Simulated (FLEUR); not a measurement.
# YCr2Si2: parallel and opposed starts, part 2 of 3

A self-consistent run ends on one state, which hangs on the start. Several orders of YCr2Si2 are started in FLEUR and their energies compared.

FLEUR MaX-R8.1; PBE; all-electron FLAPW, Dirac cores, scalar-relativistic bands.

So far. Step 2 (Start 1: ferro ++): After 38 cycles the largest moment stands at 0.648 μB.

## Step 3: Start 2: antiferro +-

Reversing part of the moments tests the sign of the couplings between them.

inp.xml reads:

```
<?xml version="1.0" encoding="UTF-8" standalone="no"?>
<fleurInput fleurInputVersion="0.39">
   <comment>
      YCr2Si2
   </comment>
   <calculationSetup>
      <cutoffs Kmax="4.29" Gmax="12.9" GmaxXC="12.9" numbands="0"/>
      <scfLoop itmax="90" minDistance="0.00002" maxIterBroyd="15" imix="Anderson" alpha="0.05" precondParam="0.0" spinf="2.0" sdNocoIR="T"/>
      <coreElectrons ctail="T" frcor="F" kcrel="0" coretail_lmax="0"/>
      <xcFunctional name="pbe" relativisticCorrections="F"/>
      <magnetism jspins="2"/>
      <soc l_soc="F" theta="0.0" phi="0.0" spav="F"/>
      <expertModes spex="0" secvar="F"/>
      <geometryOptimization l_f="F" forcealpha="1.0" forcemix="BFGS" epsdisp="0.00001" epsforce="0.00001"/>
      <ldaU l_linMix="F" mixParam="0.05" spinf="1.0"/>
   </calculationSetup>
   <cell>
      <bzIntegration valenceElectrons="47.0" mode="hist" fermiSmearingEnergy="0.00293995">
         <kPointListSelection listName="default-1"/>
         <xi:include xmlns:xi="http://www.w3.org/2001/XInclude" href="kpts.xml"> </xi:include>
      </bzIntegration>
      <xi:include xmlns:xi="http://www.w3.org/2001/XInclude" href="sym.xml"> </xi:include>
      <bulkLattice scale="1.0">
         <bravaisMatrix>
            <row-1>   -3.6415646030663118     3.6415646030663118    10.1157870929332816</row-1>
            <row-2>    3.6415646030663118    -3.6415646030663118    10.1157870929332816</row-2>
            <row-3>    3.6415646030663118     3.6415646030663118   -10.1157870929332816</row-3>
         </bravaisMatrix>
      </bulkLattice>
   </cell>
   <atomSpecies>
      <species name="Yttrium (Y)" element="Y" atomicNumber="39">
         <mtSphere radius="2.8" gridPoints="925" logIncrement="0.014"/>
         <atomicCutoffs lmax="10" lnonsphr="8"/>
         <electronConfig flipSpins="F">
            <coreConfig>(1s1/2) (2s1/2) (2p1/2) (2p3/2) (3s1/2) (3p1/2) (3p3/2) (3d3/2) (3d5/2)</coreConfig>
            <valenceConfig>(4s1/2) (4p1/2) (4p3/2) (5s1/2) (4d3/2) (4d5/2)</valenceConfig>
            <stateOccupation state="(4d3/2)" spinUp="0.200000" spinDown="0.200000"/>
            <stateOccupation state="(4d5/2)" spinUp="0.300000" spinDown="0.300000"/>
         </electronConfig>
         <energyParameters s="5" p="5" d="4" f="4"/>
         <lo type="SCLO" l="0" n="4" eDeriv="0"/>
         <lo type="SCLO" l="1" n="4" eDeriv="0"/>
      </species>
      <species name="Chromium (2.500" element="Cr" atomicNumber="24">
         <mtSphere radius="2.51" gridPoints="829" logIncrement="0.015"/>
         <atomicCutoffs lmax="10" lnonsphr="8"/>
         <electronConfig flipSpins="F">
            <coreConfig>(1s1/2) (2s1/2) (2p1/2) (2p3/2)</coreConfig>
            <valenceConfig>(3s1/2) (3p1/2) (3p3/2) (4s1/2) (3d3/2) (3d5/2)</valenceConfig>
            <stateOccupation state="(4s1/2)" spinUp="0.5" spinDown="0.5"/>
            <stateOccupation state="(3d3/2)" spinUp="1.0" spinDown="1.0"/>
            <stateOccupation state="(3d5/2)" spinUp="2.75" spinDown="0.25"/>
         </electronConfig>
         <energyParameters s="4" p="4" d="3" f="4"/>
         <lo type="SCLO" l="0" n="3" eDeriv="0"/>
         <lo type="SCLO" l="1" n="3" eDeriv="0"/>
      </species>
      <species name="Chromium (-2.500" element="Cr" atomicNumber="24">
         <mtSphere radius="2.51" gridPoints="829" logIncrement="0.015"/>
         <atomicCutoffs lmax="10" lnonsphr="8"/>
         <electronConfig flipSpins="F">
            <coreConfig>(1s1/2) (2s1/2) (2p1/2) (2p3/2)</coreConfig>
            <valenceConfig>(3s1/2) (3p1/2) (3p3/2) (4s1/2) (3d3/2) (3d5/2)</valenceConfig>
            <stateOccupation state="(4s1/2)" spinUp="0.5" spinDown="0.5"/>
            <stateOccupation state="(3d3/2)" spinUp="1.0" spinDown="1.0"/>
            <stateOccupation state="(3d5/2)" spinUp="0.25" spinDown="2.75"/>
         </electronConfig>
         <energyParameters s="4" p="4" d="3" f="4"/>
         <lo type="SCLO" l="0" n="3" eDeriv="0"/>
         <lo type="SCLO" l="1" n="3" eDeriv="0"/>
      </species>
      <species name="Silicon (Si)" element="Si" atomicNumber="14">
         <mtSphere radius="1.75" gridPoints="579" logIncrement="0.019"/>
         <atomicCutoffs lmax="6" lnonsphr="4"/>
         <electronConfig flipSpins="F">
            <coreConfig>(1s1/2) (2s1/2) (2p1/2) (2p3/2)</coreConfig>
            <valenceConfig>(3s1/2) (3p1/2) (3p3/2)</valenceConfig>
            <stateOccupation state="(3p1/2)" spinUp="0.333333" spinDown="0.333333"/>
            <stateOccupation state="(3p3/2)" spinUp="0.666667" spinDown="0.666667"/>
         </electronConfig>
         <energyParameters s="3" p="3" d="3" f="4"/>
      </species>
   </atomSpecies>
   <atomGroups>
      <atomGroup species="Yttrium (Y)">
         <relPos label="                   1">.0000000000 .0000000000 .0000000000</relPos>
         <force calculate="T" relaxXYZ="TTT"/>
      </atomGroup>
      <atomGroup species="Chromium (2.500">
         <relPos label="                   2">-1.000/4.000 1.000/4.000 1.000/2.000</relPos>
         <force calculate="T" relaxXYZ="TTT"/>
      </atomGroup>
      <atomGroup species="Chromium (-2.500">
         <relPos label="                   3">1.000/4.000 -1.000/4.000 1.000/2.000</relPos>
         <force calculate="T" relaxXYZ="TTT"/>
      </atomGroup>
      <atomGroup species="Silicon (Si)">
         <relPos label="                   4">-.3843730000 -.3843730000 .0000000000</relPos>
         <relPos label="                   5">.3843730000 .3843730000 .0000000000</relPos>
         <force calculate="T" relaxXYZ="TTT"/>
      </atomGroup>
   </atomGroups>
   <output dos="F" band="F" slice="F">
      <bandDOS minEnergy="-.5*Htr" maxEnergy="0.5*Htr" sigma="0.015" storeEVData="T"/>
      <plotting iplot="0" polar="F">
         <plot TwoD="T" vec1="  1.0  0.0  0.0" vec2="  0.0  1.0  0.0" vec3="  0.0  0.0  1.0" zero="  0.0  0.0  0.0" file="plot"/>
      </plotting>
      <moessbauerParams electricFieldGradient="F" isomerShift="F" coreHyperfine="F" valenceHyperfine="F"/>
   </output>
</fleurInput>
```

crystal.txt reads:

```
YCr2Si2
&input film=F cartesian=F /
-1.92703300000  1.92703300000  5.35304400000
1.92703300000  -1.92703300000  5.35304400000
1.92703300000  1.92703300000  -5.35304400000
1.8897261246
1.0 1.0 1.0

5
39 0.00000000000  0.00000000000  0.00000000000
24 0.75000000000  0.25000000000  0.50000000000 : 2.500
24 0.25000000000  0.75000000000  0.50000000000 : -2.500
14 0.61562700000  0.61562700000  0.00000000000
14 0.38437300000  0.38437300000  0.00000000000

&kpt div1=10 div2=10 div3=10 gamma=T /
```

The run is started by

```console
$ OMP_NUM_THREADS=1 inpgen -f crystal.txt > inpgen.log  # inp.xml is then edited as shown
$ OMP_NUM_THREADS=1 mpirun -n 4 fleur_MPI > fleur.log
```

The program printed:

```text
[banner, memory and clock lines left out]
Welcome to FLEUR        (www.flapw.de)
      MaX-Release 8.1          (www.max-centre.eu)

 ========== k-point set info ==========
 Selected k-point list: default-1
 k-point list type: mesh
 0 x 0 x 0
 Number of k points: 104

 ------------Calculation Setup---------------------------
 Number of PE/node        :            4
 Number of OMP-threads    :            1
 k-points in parallel     :            4
 pe's per k-point         :            1
 No of k-point loops      :           26
 Eigenvalue solver        :       lapack
 Number of basis functions:          756
 Approximate size of matrices (H+S) per k-point:         0.017 GB
 Iteration:     1   Distance:      29.82866266 me/bohr^3
 Iteration:     2   Distance:      20.91489572 me/bohr^3
 Iteration:     3   Distance:       7.73771134 me/bohr^3
 Iteration:     4   Distance:       6.88196849 me/bohr^3
 Iteration:     5   Distance:       4.15358247 me/bohr^3
 Iteration:     6   Distance:       2.42788213 me/bohr^3
 Iteration:     7   Distance:       0.81624841 me/bohr^3
 Iteration:     8   Distance:       0.79826766 me/bohr^3
 Iteration:     9   Distance:       0.35771388 me/bohr^3
 Iteration:    10   Distance:       0.46934933 me/bohr^3
 Iteration:    11   Distance:       0.16760905 me/bohr^3
 Iteration:    12   Distance:       0.10942136 me/bohr^3
 Iteration:    13   Distance:       0.09965846 me/bohr^3
 Iteration:    14   Distance:       0.06237088 me/bohr^3
 Iteration:    15   Distance:       0.04073335 me/bohr^3
 Iteration:    16   Distance:       0.04226500 me/bohr^3
 Iteration:    17   Distance:       0.04300059 me/bohr^3
 Iteration:    18   Distance:       0.01847197 me/bohr^3
 Iteration:    19   Distance:       0.00789408 me/bohr^3
 Iteration:    20   Distance:       0.00280080 me/bohr^3
 Iteration:    21   Distance:       0.00161532 me/bohr^3
 Iteration:    22   Distance:       0.00083505 me/bohr^3
 Iteration:    23   Distance:       0.00075600 me/bohr^3
 Iteration:    24   Distance:       0.00042872 me/bohr^3
 Iteration:    25   Distance:       0.00011218 me/bohr^3
 Iteration:    26   Distance:       0.00016653 me/bohr^3
 Iteration:    27   Distance:       0.00004705 me/bohr^3
 Iteration:    28   Distance:       0.00004108 me/bohr^3
 Iteration:    29   Distance:       0.00000987 me/bohr^3

 ********************************************************************
 Run finished successfully
 Stop message:
   all done
 ********************************************************************

--- out.xml (last complete iteration) ---
<iteration numberForCurrentRun="   29" overallNumber="   29">
         [... left out ...]
         <bandgap value="0.0000000000" units="eV"/>
         <sumValenceSingleParticleEnergies value="-22.5628625759" units="Htr"/>
         <FermiEnergy value="0.3680405444" units="Htr"/>
         <valenceDensity>
            <mtCharges spin="1">
               <mtCharge atomType="1" total="4.6428434" s="1.0873606" p="3.0454503" d="0.4863250" f="0.0201639"/>
               <mtCharge atomType="2" total="7.5966488" s="1.2175734" p="3.2716904" d="3.0889529" f="0.0149049"/>
               <mtCharge atomType="3" total="5.6522296" s="1.1866748" p="3.2337959" d="1.2089441" f="0.0182290"/>
               <mtCharge atomType="4" total="0.6109437" s="0.2674195" p="0.3180505" d="0.0241296" f="0.0011861"/>
            </mtCharges>
            <mtCharges spin="2">
               <mtCharge atomType="1" total="4.6428434" s="1.0873606" p="3.0454503" d="0.4863250" f="0.0201639"/>
               <mtCharge atomType="2" total="5.6522296" s="1.1866748" p="3.2337959" d="1.2089441" f="0.0182290"/>
               <mtCharge atomType="3" total="7.5966488" s="1.2175734" p="3.2716904" d="3.0889529" f="0.0149049"/>
               <mtCharge atomType="4" total="0.6109437" s="0.2674195" p="0.3180505" d="0.0241296" f="0.0011861"/>
            </mtCharges>
            <spinDependentCharge spin="1" total="23.5000000" interstitial="4.3863908" mtSpheres="19.1136092"/>
            <spinDependentCharge spin="2" total="23.5000000" interstitial="4.3863908" mtSpheres="19.1136092"/>
            <totalCharge value="47.0000000000"/>
         </valenceDensity>
         [... left out ...]
         <magneticMomentsInMTSpheres units="muBohr">
            <globalMagMoment atomType="1" vec="0.00000   0.00000   0.00000"/>
            <localMagMoment atomType="1" vec="0.00000   0.00000   0.00000"/>
            <globalMagMoment atomType="2" vec="0.00000   0.00000   1.94442"/>
            <localMagMoment atomType="2" vec="0.00000   0.00000   1.94442"/>
            <globalMagMoment atomType="3" vec="0.00000   0.00000  -1.94442"/>
            <localMagMoment atomType="3" vec="0.00000   0.00000  -1.94442"/>
            <globalMagMoment atomType="4" vec="0.00000   0.00000   0.00000"/>
            <localMagMoment atomType="4" vec="0.00000   0.00000   0.00000"/>
         </magneticMomentsInMTSpheres>
         [... left out ...]
         <totalEnergy value="    -6067.6584310206" units="Htr">
            <sumOfEigenvalues value="    -3528.1280489595">
               <coreElectrons value="-3505.5651863836"/>
               <valenceElectrons value="-22.5628625759"/>
            </sumOfEigenvalues>
            <densityCoulombPotentialIntegral value="-9405.4666177191"/>
            <densityEffectivePotentialIntegral value="-9729.1747027482"/>
            <chargeDenXCDenIntegral value="-249.2788153568"/>
            <FockExchangeEnergyValence value="0.0000000000"/>
            <FockExchangeEnergyCore value="0.0000000000"/>
         [... left out ...]
            <tkbTimesEntropy value="0.0015426225"/>
            <freeEnergy value="-6067.6599736431"/>
            <extrapolationTo0K value="-6067.6592023319"/>
         </totalEnergy>
         <densityConvergence units="me/bohr^3">
            <chargeDensity spin="1" distance="0.0000053233"/>
            <chargeDensity spin="2" distance="0.0000053230"/>
            <overallChargeDensity distance="0.0000040002"/>
            <spinDensity distance="0.0000098662"/>
         </densityConvergence>
      </iteration>
```

Elapsed: 14 min, on 4 MPI ranks of Arm Neoverse V1, shared host; peak memory 0.53 GiB.

Spin moment in the muffin-tin sphere by atom:

```tsv
atom	spin moment in the muffin-tin sphere (μB)
Y1	0.00
Cr2	1.94
Cr3	-1.94
Si4	0.00
Si5	0.00
```

Numbers from this step:

```yaml
free_energy: -165109.4392 eV
program_s_band_gap_on_this_mesh_in_a_metal_only_a_level_spacing: 0 eV
magnetization: 0 μB
final_state: antiferromagnetic
```

It lies 123 meV a seeded atom under the first start, and its largest moment is 1.94 μB against 0.648 μB.

## Step 4: Order 3, typed as no spin polarisation

Without spin polarisation no moment can form, so the difference from the other runs is what forming moments gains.

Edit inp.xml of step 3 so:

```diff
@@ -10,3 +10,3 @@
       <xcFunctional name="pbe" relativisticCorrections="F"/>
-      <magnetism jspins="2"/>
+      <magnetism jspins="1"/>
       <soc l_soc="F" theta="0.0" phi="0.0" spav="F"/>
@@ -44,3 +44,3 @@
       </species>
-      <species name="Chromium (2.500" element="Cr" atomicNumber="24">
+      <species name="Chromium (Cr)" element="Cr" atomicNumber="24">
          <mtSphere radius="2.51" gridPoints="829" logIncrement="0.015"/>
@@ -50,19 +50,5 @@
             <valenceConfig>(3s1/2) (3p1/2) (3p3/2) (4s1/2) (3d3/2) (3d5/2)</valenceConfig>
-            <stateOccupation state="(4s1/2)" spinUp="0.5" spinDown="0.5"/>
-            <stateOccupation state="(3d3/2)" spinUp="1.0" spinDown="1.0"/>
-            <stateOccupation state="(3d5/2)" spinUp="2.75" spinDown="0.25"/>
-         </electronConfig>
-         <energyParameters s="4" p="4" d="3" f="4"/>
-         <lo type="SCLO" l="0" n="3" eDeriv="0"/>
-         <lo type="SCLO" l="1" n="3" eDeriv="0"/>
-      </species>
-      <species name="Chromium (-2.500" element="Cr" atomicNumber="24">
-         <mtSphere radius="2.51" gridPoints="829" logIncrement="0.015"/>
-         <atomicCutoffs lmax="10" lnonsphr="8"/>
-         <electronConfig flipSpins="F">
-            <coreConfig>(1s1/2) (2s1/2) (2p1/2) (2p3/2)</coreConfig>
-            <valenceConfig>(3s1/2) (3p1/2) (3p3/2) (4s1/2) (3d3/2) (3d5/2)</valenceConfig>
-            <stateOccupation state="(4s1/2)" spinUp="0.5" spinDown="0.5"/>
-            <stateOccupation state="(3d3/2)" spinUp="1.0" spinDown="1.0"/>
-            <stateOccupation state="(3d5/2)" spinUp="0.25" spinDown="2.75"/>
+            <stateOccupation state="(4s1/2)" spinUp="0.500000" spinDown="0.500000"/>
+            <stateOccupation state="(3d3/2)" spinUp="1.000000" spinDown="1.000000"/>
+            <stateOccupation state="(3d5/2)" spinUp="1.500000" spinDown="1.500000"/>
          </electronConfig>
@@ -89,7 +75,4 @@
       </atomGroup>
-      <atomGroup species="Chromium (2.500">
+      <atomGroup species="Chromium (Cr)">
          <relPos label="                   2">-1.000/4.000 1.000/4.000 1.000/2.000</relPos>
-         <force calculate="T" relaxXYZ="TTT"/>
-      </atomGroup>
-      <atomGroup species="Chromium (-2.500">
          <relPos label="                   3">1.000/4.000 -1.000/4.000 1.000/2.000</relPos>
```

Edit crystal.txt of step 3 so:

```diff
@@ -10,4 +10,4 @@
 39 0.00000000000  0.00000000000  0.00000000000
-24 0.75000000000  0.25000000000  0.50000000000 : 2.500
-24 0.25000000000  0.75000000000  0.50000000000 : -2.500
+24 0.75000000000  0.25000000000  0.50000000000
+24 0.25000000000  0.75000000000  0.50000000000
 14 0.61562700000  0.61562700000  0.00000000000
```

The program printed:

```text
[banner, memory and clock lines left out]
Welcome to FLEUR        (www.flapw.de)
      MaX-Release 8.1          (www.max-centre.eu)

 ========== k-point set info ==========
 Selected k-point list: default-1
 k-point list type: mesh
 0 x 0 x 0
 Number of k points: 104

 [... set-up left out ...]
 Iteration:     1   Distance:      31.08122781 me/bohr^3
 Iteration:     2   Distance:      21.50557022 me/bohr^3
 Iteration:     3   Distance:       9.11382751 me/bohr^3
 Iteration:     4   Distance:      15.92535158 me/bohr^3
 Iteration:     5   Distance:       7.64645258 me/bohr^3
[...]
<FermiEnergy value="0.3711824091" units="Htr"/>
         [... left out ...]
         <totalEnergy value="    -6067.6448379241" units="Htr">
            <sumOfEigenvalues value="    -3528.5248856653">
               <coreElectrons value="-3505.8667827219"/>
               <valenceElectrons value="-22.6581029434"/>
            </sumOfEigenvalues>
         [... left out ...]
            <freeEnergy value="-6067.6494144141"/>
            <extrapolationTo0K value="-6067.6471261691"/>
         </totalEnergy>
         <densityConvergence units="me/bohr^3">
            <chargeDensity spin="1" distance="0.0000123416"/>
         </densityConvergence>
      </iteration>
```

Run time: 2.6 min. Hardware: 4 MPI ranks; peak memory 0.34 GiB.

Numbers from this step:

- free energy: -165109.1518 eV
- program's band gap on this mesh (in a metal only a level spacing): 0.004893 eV
- final state: non-magnetic (no spin polarisation)

It lies 21.0 meV a seeded atom over the first start.

[end of part 2 of 3]

[Logs and program files are shortened in this print: banners, set-up blocks, solver, clock and traceback lines can be left out without a mark of their own.]

[Logs are printed without paths, hosts, clocks, repeated set-up lines and the standing remarks that a program may print on its own settings, such as how far it seeks lower states.]

[Hosts, paths, dates, database ids (printed as entryN), source tags and the programs' standing remarks are cut or masked in the printed files.]

[Where a cell is said to come from a database of computed structures, the database is the Materials Project.]
